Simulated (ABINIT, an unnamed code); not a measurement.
# A GW chain in ABINIT: Rb2Te (Fm-3m)

How does a plane-wave GW calculation on Rb2Te (Fm-3m) run from the first input to the gap?

Calculated with ABINIT 10.8.3; LDA and many-body steps on it, plane waves.

This is a report of a sequence of runs, with most program output left out.

## Step 1: The starting structure

It takes space group Fm-3m (No. 225, cubic). Conventional cell: a = 8.562 Å, b = 8.562 Å, c = 8.562 Å, α = 90.00°, β = 90.00°, γ = 90.00°. Rb has 4 Te at 3.71 Å nearest. Nearest to Te lie 8 Rb at 3.71 Å. Farther neighbours and most contacts between anions are not listed.

The cell and positions are those that the Materials Project relaxed with its own functionals (PBE, PBE+U or r2SCAN), kept fixed. Spin-orbit coupling is left out unless a step names it.

## Step 2: Ground state

This step: ABINIT 10.8.3; DFT, LDA, plane waves, norm-conserving pseudopotentials.

The ground-state density comes first.

The input, run.abi:

```
acell 3*1.0 Angstrom
rprim 
  -0.000000000000 4.281104429000 4.281104429000
  4.281104429000 -0.000000000000 4.281104429000
  4.281104429000 4.281104429000 -0.000000000000
ntypat 2
znucl 37 52
natom 3
typat 1 1 2
xred 
  0.250000000000 0.250000000000 0.250000000000
  0.750000000000 0.750000000000 0.750000000000
  0.000000000000 0.000000000000 0.000000000000
pp_dirpath "pseudos"
pseudos "Rb.upf, Te.upf"
ecut 39
ngkpt 4 4 4
nshiftk 1
shiftk 0 0 0
kptopt 1
chksymbreak 0
nband 26
occopt 1
tolvrs 1e-10
nstep 60
prtwf 0
optforces 0
optstress 0
indata_prefix "in"
outdata_prefix "out"
tmpdata_prefix "tmp"
```

Started as:

```
OMP_NUM_THREADS=1 mpirun -n 4 abinit run.abi > log
```

Wall time 29 s (4 MPI ranks of Intel Xeon 6975P-C (Granite Rapids), shared host); peak memory 0.66 GiB.

This step gave:

* total energy: -9123.4432 eV
* gap: 1.648 eV
* k of the valence top: 0.5, 0.5, 0
* k of the conduction bottom: 0, 0, 0
* least direct gap: 1.851 eV

The gap is indirect, with the least direct gap 0.20 eV higher.

## Step 3: Bands along the symmetry lines

Levels along a band path, at the cheap level, show where the edges lie and whether the meshes to come will hold them.

The input, run.abi:

```
acell 3*1.0 Angstrom
rprim 
  -0.000000000000 4.281104429000 4.281104429000
  4.281104429000 -0.000000000000 4.281104429000
  4.281104429000 4.281104429000 -0.000000000000
ntypat 2
znucl 37 52
natom 3
typat 1 1 2
xred 
  0.250000000000 0.250000000000 0.250000000000
  0.750000000000 0.750000000000 0.750000000000
  0.000000000000 0.000000000000 0.000000000000
pp_dirpath "pseudos"
pseudos "Rb.upf, Te.upf"
ecut 39
iscf -2
irdden 1
kptopt 0
nkpt 50
kpt 
  0.00000000 0.00000000 0.00000000
  0.06250000 0.00000000 0.06250000
  0.12500000 0.00000000 0.12500000
  0.18750000 0.00000000 0.18750000
  0.25000000 0.00000000 0.25000000
  0.31250000 0.00000000 0.31250000
  0.37500000 0.00000000 0.37500000
  0.43750000 0.00000000 0.43750000
  0.50000000 0.00000000 0.50000000
  0.51562500 0.03125000 0.51562500
  0.53125000 0.06250000 0.53125000
  0.54687500 0.09375000 0.54687500
  0.56250000 0.12500000 0.56250000
  0.57812500 0.15625000 0.57812500
  0.59375000 0.18750000 0.59375000
  0.60937500 0.21875000 0.60937500
  0.62500000 0.25000000 0.62500000
  0.37500000 0.37500000 0.75000000
  0.32812500 0.32812500 0.65625000
  0.28125000 0.28125000 0.56250000
  0.23437500 0.23437500 0.46875000
  0.18750000 0.18750000 0.37500000
  0.14062500 0.14062500 0.28125000
  0.09375000 0.09375000 0.18750000
  0.04687500 0.04687500 0.09375000
  0.00000000 0.00000000 0.00000000
  0.06250000 0.06250000 0.06250000
  0.12500000 0.12500000 0.12500000
  0.18750000 0.18750000 0.18750000
  0.25000000 0.25000000 0.25000000
  0.31250000 0.31250000 0.31250000
  0.37500000 0.37500000 0.37500000
  0.43750000 0.43750000 0.43750000
  0.50000000 0.50000000 0.50000000
  0.50000000 0.46875000 0.53125000
  0.50000000 0.43750000 0.56250000
  0.50000000 0.40625000 0.59375000
  0.50000000 0.37500000 0.62500000
  0.50000000 0.34375000 0.65625000
  0.50000000 0.31250000 0.68750000
  0.50000000 0.28125000 0.71875000
  0.50000000 0.25000000 0.75000000
  0.50000000 0.21875000 0.71875000
  0.50000000 0.18750000 0.68750000
  0.50000000 0.15625000 0.65625000
  0.50000000 0.12500000 0.62500000
  0.50000000 0.09375000 0.59375000
  0.50000000 0.06250000 0.56250000
  0.50000000 0.03125000 0.53125000
  0.50000000 0.00000000 0.50000000
istwfk *1
nband 28
nbdbuf 2
tolwfr 1e-08
nstep 40
prtwf 0
prtvol 0
indata_prefix "in"
outdata_prefix "out"
tmpdata_prefix "tmp"
```

Elapsed: 1.7 min, on 4 MPI ranks; peak memory 0.69 GiB; 6.7 min of CPU time.

This step gave:

| Quantity | Value |
| --- | --- |
| gap | 1.648 eV |
| k of the valence top | 0.5, 0, 0.5 |
| k of the conduction bottom | 0, 0, 0 |
| least direct gap | 1.851 eV |

The gap is 1.648 eV, as in the run before at this level.

Electronic bands along the path, in eV, zero at the top of the highest filled band:

| point | band 18 | band 19 | band 20 | band 21 | band 22 | band 23 | band 24 | band 25 |
| --- | --- | --- | --- | --- | --- | --- | --- | --- |
| Γ | -8.65 | -0.20 | -0.20 | -0.20 | 1.65 | 4.25 | 4.25 | 6.20 |
| halfway | -8.51 | -0.61 | -0.10 | -0.10 | 2.92 | 3.84 | 4.62 | 4.81 |
| X | -8.41 | -0.80 | 0.00 | 0.00 | 2.84 | 3.77 | 5.20 | 5.41 |
| halfway | -8.41 | -0.74 | -0.06 | 0.00 | 2.89 | 3.85 | 5.23 | 5.23 |
| U | -8.41 | -0.60 | -0.22 | -0.02 | 3.03 | 4.02 | 4.97 | 5.28 |
| jump to K | -8.41 | -0.60 | -0.22 | -0.02 | 3.03 | 4.02 | 4.97 | 5.28 |
| halfway | -8.51 | -0.52 | -0.17 | -0.12 | 2.97 | 4.17 | 4.35 | 5.20 |
| Γ | -8.65 | -0.20 | -0.20 | -0.20 | 1.65 | 4.25 | 4.25 | 6.20 |
| halfway | -8.54 | -0.50 | -0.14 | -0.14 | 2.62 | 4.35 | 4.35 | 5.13 |
| L | -8.45 | -0.62 | -0.08 | -0.08 | 3.54 | 3.94 | 4.55 | 4.55 |
| halfway | -8.43 | -0.52 | -0.26 | -0.05 | 3.34 | 4.02 | 4.65 | 4.82 |
| W | -8.41 | -0.42 | -0.42 | -0.01 | 3.01 | 4.38 | 4.38 | 5.26 |
| halfway | -8.41 | -0.69 | -0.13 | -0.01 | 2.92 | 3.94 | 4.96 | 5.42 |
| X | -8.41 | -0.80 | 0.00 | 0.00 | 2.84 | 3.77 | 5.20 | 5.41 |

## Step 4: Empty states on the mesh, 2×2×2 mesh, 413 bands

The sums over transitions need many empty states on a uniform mesh; this step solves for them.

The input, run.abi:

```
acell 3*1.0 Angstrom
rprim 
  -0.000000000000 4.281104429000 4.281104429000
  4.281104429000 -0.000000000000 4.281104429000
  4.281104429000 4.281104429000 -0.000000000000
ntypat 2
znucl 37 52
natom 3
typat 1 1 2
xred 
  0.250000000000 0.250000000000 0.250000000000
  0.750000000000 0.750000000000 0.750000000000
  0.000000000000 0.000000000000 0.000000000000
pp_dirpath "pseudos"
pseudos "Rb.upf, Te.upf"
ecut 39
ngkpt 2 2 2
nshiftk 1
shiftk 0 0 0
kptopt 1
chksymbreak 0
iscf -2
irdden 1
istwfk *1
nband 413
nbdbuf 36
tolwfr 1e-09
nstep 60
prtvol 0
indata_prefix "in"
outdata_prefix "out"
tmpdata_prefix "tmp"
```

Started as:

```
OMP_NUM_THREADS=1 mpirun -n 3 abinit run.abi > log
```

The job ended after 7.1 min (3 MPI ranks; peak memory 0.64 GiB).

This step gave:

| Property | Result |
| --- | --- |
| gap | 1.648 eV |
| k of the valence top | 0.5, 0.5, 0 |
| k of the conduction bottom | 0, 0, 0 |
| least direct gap | 1.851 eV |
| k points computed | 3 |
| lowest point of the top converged band, above the valence top | 94.7590 eV |

On this mesh the gap is 1.648 eV.

## Step 5: Screening, 2×2×2 mesh, 377 bands, screening to 176.9 eV

The RPA dielectric matrix is built and inverted for each q.

This step: RPA screening on LDA, plane waves, norm-conserving pseudopotentials.

run.abi, as its differences from that of step 4:

```diff
@@ -21,10 +21,11 @@
 chksymbreak 0
-iscf -2
-irdden 1
 istwfk *1
-nband 413
-nbdbuf 36
-tolwfr 1e-09
-nstep 60
-prtvol 0
+occopt 1
+irdwfk 1
+optdriver 3
+nband 377
+ecuteps 6.5
+inclvkb 2
+awtr 1
+symchi 1
 indata_prefix "in"
```

Started as:

```
OMP_NUM_THREADS=1 mpirun -n 4 abinit run.abi > log
```

The job ended after 80 s (4 MPI ranks; peak memory 2.8 GiB).

Numbers from this step:

```yaml
eps_infinity_with_local_fields_on_this_mesh_along_the_program_s_q_direction: 4.569
the_same_without_local_fields: 5.726
plasma_frequency: 19.21 eV
plane_waves_in_the_screening_matrix: 869
```

Local fields lower ε∞ by 20 %. On a Γ-centred mesh this coarse the value itself is usually too large, while a short band sum pulls it down.

## Step 6: Self-energy, 2×2×2 mesh, 377 bands, screening to 176.9 eV

The self-energy is evaluated for the states that the input lists, and the levels follow from it, in one-shot runs by the linearised quasiparticle equation.

This step: G0W0 on LDA, plane waves, norm-conserving pseudopotentials.

run.abi, as its differences from that of step 5:

```diff
@@ -24,8 +24,17 @@
 irdwfk 1
-optdriver 3
+optdriver 4
 nband 377
+gwcalctyp 0
+ecutsigx 39
+symsigma 1
+nkptgw 2
+kptgw 
+  0.5000000000 0.5000000000 0.0000000000
+  0.0000000000 0.0000000000 0.0000000000
+bdgw 
+  20 23
+  19 24
 ecuteps 6.5
-inclvkb 2
-awtr 1
-symchi 1
+irdscr 1
+ppmodel 1
 indata_prefix "in"
```

The job ended after 2 min (4 MPI ranks; peak memory 3.2 GiB; 8 min of CPU time).

Numbers from this step:

| Quantity | Value |
| --- | --- |
| G0W0 gap on the points computed | 3.043 eV |
| starting gap on the mesh | 1.648 eV |
| k of the valence top | 0.5, 0.5, 0 |
| k of the conduction bottom | 0, 0, 0 |
| Z at the valence top | 0.789 |
| Z at the conduction bottom | 0.832 |
| least direct G0W0 gap on the computed points | 3.235 eV |

The gap on the mesh goes from 1.65 eV to 3.04 eV, a correction of +1.40 eV.

Limits: finite bands, cutoff and mesh; no spin-orbit coupling; coarse k mesh. v1 is the top filled band, c1 the lowest empty one. The levels before and after the correction (eV, zero at the valence-band top of each column):

|  | conduction bottom | valence top |
| --- | --- | --- |
| Kohn-Sham | 1.65 | 0.00 |
| G0W0 | 3.04 | 0.00 |

|  | level | energy (eV) |
| --- | --- | --- |
| Kohn-Sham | (0.5 0.5 0) v2-v1 | 0.000 |
| Kohn-Sham | (0.5 0.5 0) c1 | 2.845 |
| Kohn-Sham | (0.5 0.5 0) c2 | 3.770 |
| Kohn-Sham | Γ v3-v1 | -0.204 |
| Kohn-Sham | Γ c1 | 1.648 |
| Kohn-Sham | Γ c2-c3 | 4.253 |
| G0W0 | (0.5 0.5 0) v2-v1 | 0.000 |
| G0W0 | (0.5 0.5 0) c1 | 4.065 |
| G0W0 | (0.5 0.5 0) c2 | 5.417 |
| G0W0 | Γ v3-v1 | -0.192 |
| G0W0 | Γ c1 | 3.043 |
| G0W0 | Γ c2-c3 | 5.967 |

## Step 7: Where the time went

Times are wall times on the hardware named with each run, good to a factor of about two.

| step | time | share | memory (GiB) |
| --- | --- | --- | --- |
| ground state | 29 s | 4 % | 0.66 |
| bands along the symmetry lines | 1.7 min | 13 % | 0.69 |
| empty states on the mesh | 7.1 min | 57 % | 0.64 |
| screening | 80 s | 11 % | 2.8 |
| self-energy | 2 min | 16 % | 3.2 |

## Step 8: Results

```yaml
lda_gap: 1.65 eV, indirect
g0w0_gap_on_the_mesh: 3.04 eV
gw_settings: 2×2×2 mesh, 377 bands, screening to 176.9 eV, Godby-Needs plasmon pole
known_limits: not at the basis limit; no spin-orbit coupling; coarse k mesh
```

G0W0 moves the gap on the mesh from 1.65 eV to 3.04 eV (+1.40 eV), with Z of 0.79 and 0.83 at the edges. Local fields lower the RPA ε∞ on this mesh from 5.73 to 4.57; a Γ-centred mesh this coarse tends to raise both, most where the direct gap is narrow, while a short band sum lowers them. Only 2 of the mesh's irreducible points were corrected, so a valley elsewhere could overtake. The dearest step here is «empty states on the mesh». Bands and cutoff are finite, so the gap is not at the basis limit. The miss can reach some tenths of an eV and take either sign; the mesh is an error of its own. In the G0W0 run levels were corrected at 2 k points alone, so a gap called «on the mesh» is the least over those, and an edge elsewhere would be missed. The 2×2×2 mesh is coarse for this cell, which bears on the long-range parts of exchange and screening. The many-body steps are scalar-relativistic: spin-orbit coupling is not in them.

[Paths, hosts, dates, memory and timing lines, banners, echoed tables and standing remarks are left out of the program output.]

[Logs are printed without paths, hosts, clocks, repeated set-up lines and the standing remarks that a program may print on its own settings, such as how far it seeks lower states.]

[Runs of the session that timed out or met a known fault of the program may be left out.]

[Hosts, paths, dates, database ids (printed as entryN), source tags and the programs' standing remarks are cut or masked in the printed files.]

[G0W0 gaps are taken among the corrected bands and points alone; a level outside them can change the order at an edge.]

[Where the unnamed code stands beside ABINIT at settings called matched, ABINIT's density can come from a denser mesh and the files from another edition; pairs whose starting gaps differed by over 0.03 eV were left out, so agreement reads better than it is.]
